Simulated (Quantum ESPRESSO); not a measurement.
# Bands by layer and vacuum level of bilayer T-CdCl2

Aim: the bands that angle-resolved photoemission would see on bilayer T-CdCl2, and the vacuum level. Spin–orbit coupling is left out of the bands unless a step names it.

Method: DFT, PBEsol, plane waves, ultrasoft GBRV pseudopotentials, scalar-relativistic, in Quantum ESPRESSO 7.5.

The database entry behind the starting cell has ideal inner coordinates that were not refined, so it need not match the best structure at ambient conditions.

## Step 1: The structure

The structure is trigonal, space group R-3m (No. 166). The conventional cell has a = 3.850 Å, b = 3.850 Å, c = 17.460 Å, α = 90.00°, β = 90.00°, γ = 120.00°. Nearest to Cd lie 6 Cl at 2.66 Å. Nearest to Cl lie 3 Cd at 2.66 Å. Farther neighbours and most contacts between anions are not listed.

## Step 2: The crystal that the slab is cut from

The crystal itself, as given and without relaxation, is the reference for what the surface changes.

File scf.in:

```
&control
  calculation = 'scf'
  prefix = 'pes'
  outdir = './tmp'
  pseudo_dir = './pp'
  tprnfor = .true.
  tstress = .true.
/
&system
  ibrav = 0
  nat = 3
  ntyp = 2
  ecutwfc = 40.0
  ecutrho = 200.0
  occupations = 'smearing'
  nbnd = 17
  smearing = 'fd'
  degauss = 0.00147
/
&electrons
  conv_thr = 1.8e-08
  mixing_beta = 0.5
  electron_maxstep = 120
/
ATOMIC_SPECIES
Cd 112.4140 cd_pbesol_v1.uspp.F.UPF
Cl 35.4500 cl_pbesol_v1.4.uspp.F.UPF
CELL_PARAMETERS angstrom
 1.925000000 1.111399268 5.820000000
 -1.925000000 1.111399268 5.820000000
 0.000000000 -2.222798536 5.820000000
ATOMIC_POSITIONS crystal
Cd 0.000000000 0.000000000 0.000000000
Cl 0.750000000 0.750000000 0.750000000
Cl 0.250000000 0.250000000 0.250000000
K_POINTS automatic
8 8 8 0 0 0
```

The run is started by

```
$ OMP_NUM_THREADS=1 mpirun -n 4 pw.x -nk 4 -in scf.in > scf.out
```

Log:

```text
Program PWSCF v.7.5 starts

     This program is part of the open-source Quantum ESPRESSO suite
     for quantum simulation of materials; please cite
         "P. Giannozzi et al., J. Phys.:Condens. Matter 21 395502 (2009);
         "P. Giannozzi et al., J. Phys.:Condens. Matter 29 465901 (2017);
         "P. Giannozzi et al., J. Chem. Phys. 152 154105 (2020);
          URL
     in publications or presentations arising from this work. More details at

     Parallel version (MPI & OpenMP), running on       4 processor cores
     Number of MPI processes:                 4
     Threads/MPI process:                     1

     MPI processes distributed on     1 nodes
     90157 MiB available memory on the printing compute node when the environment starts

     Current dimensions of program PWSCF are:
     Max number of different atomic species (ntypx) = 10
     Max number of k-points (npk) =  40000
     Max angular momentum in pseudopotentials (lmaxx) =  4
     Message from routine setup:
     using ibrav=0 with symmetry is DISCOURAGED, use correct ibrav instead

     K-points division:     npool     =       4
     Subspace diagonalization in iterative solution of the eigenvalue problem:
     a serial algorithm will be used

     G-vector sticks info
     --------------------
     sticks:   dense  smooth     PW     G-vecs:    dense   smooth      PW
     Sum        1303    1031    337                24127    17217    3205

     Using Slab Decomposition

     bravais-lattice index     =            0
     lattice parameter (alat)  =      11.7730  a.u.
     unit-cell volume          =     504.1638 (a.u.)^3
     number of atoms/cell      =            3
     number of atomic types    =            2
     number of electrons       =        26.00
     number of Kohn-Sham states=           17
     kinetic-energy cutoff     =      40.0000  Ry
     charge density cutoff     =     200.0000  Ry
     scf convergence threshold =      1.8E-08
     mixing beta               =       0.5000
     number of iterations used =            8  plain     mixing
     Exchange-correlation= SLA  PW   PSX  PSC
                           (   1   4  10   8   0   0   0)

     celldm(1)=  11.773044  celldm(2)=   0.000000  celldm(3)=   0.000000
     celldm(4)=   0.000000  celldm(5)=   0.000000  celldm(6)=   0.000000

     crystal axes: (cart. coord. in units of alat)
               a(1) = (   0.308987   0.178394   0.934185 )
               a(2) = (  -0.308987   0.178394   0.934185 )
               a(3) = (   0.000000  -0.356788   0.934185 )

     reciprocal axes: (cart. coord. in units 2 pi/alat)
               b(1) = (  1.618189  0.934262  0.356817 )
               b(2) = ( -1.618189  0.934262  0.356817 )
               b(3) = ( -0.000000 -1.868523  0.356817 )

     PseudoPot. # 1 for Cd read from file:
     ./pp/cd_pbesol_v1.uspp.F.UPF
     Pseudo is Ultrasoft + core correction, Zval = 12.0
     Generated by new atomic code, or converted to UPF format
     Using radial grid of  889 points,  6 beta functions with:
                l(1) =   0
                l(2) =   0
                l(3) =   1
                l(4) =   1
                l(5) =   2
                l(6) =   2
     Q(r) pseudized with  6 coefficients,  rinner =    1.000   1.000   1.000
                                                       1.000   1.000

     PseudoPot. # 2 for Cl read from file:
     ./pp/cl_pbesol_v1.4.uspp.F.UPF
     Pseudo is Ultrasoft + core correction, Zval =  7.0
     Generated by new atomic code, or converted to UPF format
     Using radial grid of  909 points,  6 beta functions with:
                l(1) =   0
                l(2) =   0
                l(3) =   1
                l(4) =   1
                l(5) =   2
                l(6) =   2
     Q(r) pseudized with  8 coefficients,  rinner =    1.300   1.300   1.300
                                                       1.300   1.300

     atomic species   valence    mass     pseudopotential
     Cd               12.00   112.41400     Cd( 1.00)
     Cl                7.00    35.45000     Cl( 1.00)

     12 Sym. Ops., with inversion, found

   Cartesian axes

     site n.     atom                  positions (alat units)
         1        Cd     tau(   1) = (   0.0000000   0.0000000   0.0000000  )
         2        Cl     tau(   2) = (   0.0000000   0.0000000   2.1019171  )
         3        Cl     tau(   3) = (   0.0000000   0.0000000   0.7006390  )

     number of k points=    65  Fermi-Dirac smearing, width (Ry)=  0.0015
                       cart. coord. in units 2pi/alat
        k(    1) = (   0.0000000   0.0000000   0.0000000), wk =   0.0039062
        k(    2) = (  -0.0000000  -0.2335654   0.0446021), wk =   0.0234375
        k(    3) = (  -0.0000000  -0.4671309   0.0892043), wk =   0.0234375
        k(    4) = (  -0.0000000  -0.7006963   0.1338064), wk =   0.0234375
        k(    5) = (   0.0000000   0.9342617  -0.1784086), wk =   0.0117188
        k(    6) = (  -0.2022736  -0.1167827   0.0892043), wk =   0.0234375
        k(    7) = (  -0.2022736  -0.3503481   0.1338064), wk =   0.0468750
        k(    8) = (  -0.2022736  -0.5839136   0.1784086), wk =   0.0468750
        k(    9) = (  -0.2022736   1.0510444  -0.1338064), wk =   0.0468750
        k(   10) = (  -0.2022736   0.8174790  -0.0892043), wk =   0.0468750
        k(   11) = (  -0.2022736   0.5839136  -0.0446021), wk =   0.0468750
        k(   12) = (  -0.2022736   0.3503481   0.0000000), wk =   0.0234375
        k(   13) = (  -0.4045472  -0.2335654   0.1784086), wk =   0.0234375
        k(   14) = (  -0.4045472  -0.4671309   0.2230107), wk =   0.0468750
        k(   15) = (  -0.4045472   1.1678272  -0.0892043), wk =   0.0468750
        k(   16) = (  -0.4045472   0.9342617  -0.0446021), wk =   0.0468750
[...]
k(   58) = (   1.2136416   0.2335654  -0.1784086), wk =   0.0234375
        k(   59) = (   1.0113680   0.5839136  -0.1784086), wk =   0.0234375
        k(   60) = (  -0.0000000   0.0000000   0.4014192), wk =   0.0078125
        k(   61) = (   0.0000000   1.6349580   0.0892043), wk =   0.0234375
        k(   62) = (   0.0000000   1.4013926   0.1338064), wk =   0.0234375
        k(   63) = (   1.4159152   0.8174790  -0.2230107), wk =   0.0234375
        k(   64) = (   1.4159152   0.5839136  -0.1784086), wk =   0.0234375
        k(   65) = (   0.0000000   0.0000000  -0.5352257), wk =   0.0039062

     Dense  grid:    24127 G-vectors     FFT dimensions: (  54,  54,  54)

     Smooth grid:    17217 G-vectors     FFT dimensions: (  48,  48,  48)

     Estimated max dynamical RAM per process >      54.27 MB

[...]
1.3813   1.6589   2.2184   2.5556   2.8781   7.4732  10.2084  10.7002
    12.3704

          k =-0.2023-0.5839 0.1784 (  2157 PWs)   bands (ev):

   -10.3551 -10.0616  -3.4057  -3.3164  -3.1577  -3.1229  -3.0406  -0.1114
     0.9785   1.1751   1.8679   2.3377   2.7743   7.9222  10.6214  11.3475
    12.2475

          k =-0.2023 1.0510-0.1338 (  2156 PWs)   bands (ev):

[...]
12.1718

          k =-0.2023 0.8175-0.0892 (  2153 PWs)   bands (ev):

[...]
12.3839

          k =-0.2023 0.5839-0.0446 (  2154 PWs)   bands (ev):

[...]
12.4193

          k =-0.2023 0.3503 0.0000 (  2159 PWs)   bands (ev):

[...]
12.3849

          k =-0.4045-0.2336 0.1784 (  2153 PWs)   bands (ev):

[...]
12.5453

          k =-0.4045-0.4671 0.2230 (  2148 PWs)   bands (ev):

[...]
12.1143

          k =-0.4045 1.1678-0.0892 (  2152 PWs)   bands (ev):

[...]
12.1990

          k =-0.4045 0.9343-0.0446 (  2147 PWs)   bands (ev):

[...]
12.1916

          k =-0.4045 0.7007 0.0000 (  2145 PWs)   bands (ev):

[...]
k =-0.6068-0.3503 0.2676 (  2150 PWs)   bands (ev):

[...]
k =-0.6068 1.2846-0.0446 (  2154 PWs)   bands (ev):

[...]
k =-0.6068 1.0510 0.0000 (  2160 PWs)   bands (ev):

[...]
k = 0.8091 0.4671-0.3568 (  2146 PWs)   bands (ev):

[...]
k =-0.0000 0.0000 0.1338 (  2161 PWs)   bands (ev):

[...]
k =-0.0000-0.2336 0.1784 (  2155 PWs)   bands (ev):

[...]
k =-0.0000-0.4671 0.2230 (  2160 PWs)   bands (ev):

[...]
k = 0.0000 1.1678-0.0892 (  2149 PWs)   bands (ev):

[...]
k = 0.0000 0.9343-0.0446 (  2156 PWs)   bands (ev):

[...]
k = 0.0000 0.7007 0.0000 (  2155 PWs)   bands (ev):

[...]
k = 0.0000 0.4671 0.0446 (  2154 PWs)   bands (ev):

[...]
k =-0.2023-0.1168 0.2230 (  2158 PWs)   bands (ev):

[...]
k =-0.2023-0.3503 0.2676 (  2151 PWs)   bands (ev):

[...]
k =-0.2023 1.2846-0.0446 (  2154 PWs)   bands (ev):

[...]
k =-0.2023 1.0510 0.0000 (  2157 PWs)   bands (ev):

[...]
k =-0.2023 0.8175 0.0446 (  2158 PWs)   bands (ev):

[...]
k =-0.2023 0.5839 0.0892 (  2148 PWs)   bands (ev):

[...]
k =-0.4045-0.2336 0.3122 (  2160 PWs)   bands (ev):

[...]
k =-0.4045 1.4014 0.0000 (  2151 PWs)   bands (ev):

[...]
k =-0.4045 1.1678 0.0446 (  2150 PWs)   bands (ev):

[...]
k =-0.4045 0.9343 0.0892 (  2147 PWs)   bands (ev):

[...]
k =-0.4045 0.7007 0.1338 (  2146 PWs)   bands (ev):

[...]
k = 1.0114 0.5839-0.3122 (  2143 PWs)   bands (ev):

[...]
k = 1.0114 0.3503-0.2676 (  2148 PWs)   bands (ev):

[...]
k = 1.0114 0.1168-0.2230 (  2153 PWs)   bands (ev):

[...]
k = 1.0114-0.1168-0.1784 (  2144 PWs)   bands (ev):

[...]
k = 0.8091 0.4671-0.2230 (  2157 PWs)   bands (ev):

[...]
k = 0.8091 0.2336-0.1784 (  2155 PWs)   bands (ev):

[...]
k = 0.6068 0.3503-0.1338 (  2149 PWs)   bands (ev):

[...]
k =-0.0000 0.0000 0.2676 (  2182 PWs)   bands (ev):

[...]
k =-0.0000-0.2336 0.3122 (  2160 PWs)   bands (ev):

[...]
k = 0.0000 1.4014 0.0000 (  2157 PWs)   bands (ev):

[...]
k = 0.0000 1.1678 0.0446 (  2143 PWs)   bands (ev):

[...]
k = 0.0000 0.9343 0.0892 (  2160 PWs)   bands (ev):

[...]
k =-0.2023-0.1168 0.3568 (  2165 PWs)   bands (ev):

[...]
k =-0.2023 1.5182 0.0446 (  2153 PWs)   bands (ev):

[...]
k =-0.2023 1.2846 0.0892 (  2158 PWs)   bands (ev):

[...]
k =-0.2023 1.0510 0.1338 (  2151 PWs)   bands (ev):

[...]
k = 1.2136 0.7007-0.2676 (  2160 PWs)   bands (ev):

[...]
k = 1.2136 0.4671-0.2230 (  2160 PWs)   bands (ev):

[...]
k = 1.2136 0.2336-0.1784 (  2148 PWs)   bands (ev):

[...]
12.1322

          k = 1.0114 0.5839-0.1784 (  2146 PWs)   bands (ev):

[...]
12.2867

          k =-0.0000 0.0000 0.4014 (  2194 PWs)   bands (ev):

[...]
12.1383

          k = 0.0000 1.6350 0.0892 (  2171 PWs)   bands (ev):

[...]
12.3115

          k = 0.0000 1.4014 0.1338 (  2162 PWs)   bands (ev):

   -10.3671 -10.1866  -3.4260  -3.3993  -3.1783  -3.1466  -3.0820  -0.0932
     1.3222   1.8044   2.0487   2.2532   2.8660   7.7329  10.2909  11.5498
    12.5653

          k = 1.4159 0.8175-0.2230 (  2169 PWs)   bands (ev):

   -10.5136 -10.2236  -3.4801  -3.4775  -3.2705  -3.1147  -3.1010   0.2919
     1.6404   2.0833   2.1053   2.6217   2.9052   7.5812   9.5340  11.6832
    12.3780

          k = 1.4159 0.5839-0.1784 (  2168 PWs)   bands (ev):

   -10.4054 -10.2033  -3.4369  -3.4140  -3.2156  -3.1361  -3.0938   0.0190
     1.4519   1.8728   2.0313   2.3954   2.8216   7.7665  10.3170  11.2998
    12.0859

          k = 0.0000 0.0000-0.5352 (  2176 PWs)   bands (ev):

   -10.5676 -10.2441  -3.5101  -3.5101  -3.3040  -3.0989  -3.0989   0.4777
     1.5959   2.2099   2.2099   2.9111   2.9111   7.4203   9.0211  12.1918
    12.1918

     the Fermi energy is     4.0641 ev

!    total energy              =    -181.12830344 Ry
     estimated scf accuracy    <          5.3E-09 Ry
     smearing contrib. (-TS)   =       0.00000000 Ry
     internal energy E=F+TS    =    -181.12830344 Ry

     The total energy is F=E-TS. E is the sum of the following terms:
     one-electron contribution =     -59.00132127 Ry
     hartree contribution      =      45.98225532 Ry
     xc contribution           =     -57.76017749 Ry
     ewald contribution        =    -110.34905999 Ry

     convergence has been achieved in   7 iterations

     negative rho (up, down):  5.048E-02 0.000E+00

     Forces acting on atoms (cartesian axes, Ry/au):

     atom    1 type  1   force =    -0.00000000   -0.00000000   -0.00000000
     atom    2 type  2   force =     0.00000000    0.00000000   -0.01099646
     atom    3 type  2   force =    -0.00000000   -0.00000000    0.01099646

     Total force =     0.015551     Total SCF correction =     0.000035

     Computing stress (Cartesian axis) and pressure

     negative rho (up, down):  5.048E-02 0.000E+00
          total   stress  (Ry/bohr**3)                   (kbar)     P=      -12.53
  -0.00009052   0.00000000  -0.00000000          -13.32        0.00       -0.00
   0.00000000  -0.00009052  -0.00000000            0.00      -13.32       -0.00
   0.00000000  -0.00000000  -0.00007449            0.00       -0.00      -10.96

     XML data file, charge density, pseudopotentials, collected wavefunctions

     Called by init_run:

     Called by electrons:

     Called by c_bands:

     Called by *egterg:

     Called by h_psi:
                                        0.00s GPU  (     632 calls)

     General routines

     Parallel routines

=------------------------------------------------------------------------------=
   JOB DONE.
=------------------------------------------------------------------------------=
```

It took 10 s on 4 MPI ranks of AMD EPYC 9R45, shared host; 41 s of CPU time.

This step gave:

```yaml
free_energy: -2464.3761 eV
fermi_energy: 4.064 eV
pressure: -1.253 GPa
gap_on_the_k_mesh: 3.252 eV
```

At this level the gap is 3.25 eV on the k-mesh of the self-consistent run, which can miss the band edges.

(Part 1 of 5 ends here.)

[Logs are printed without paths, hosts, clocks, repeated set-up lines and the standing remarks that a program may print on its own settings, such as how far it seeks lower states.]

[Hosts, paths, dates, database ids (printed as entryN), source tags and the programs' standing remarks are cut or masked in the printed files.]

[Maps of the electrostatic potential energy from the unnamed code leave out the sawtooth potential of an applied field or a dipole correction, so their vacuum need not be flat; work functions include it.]
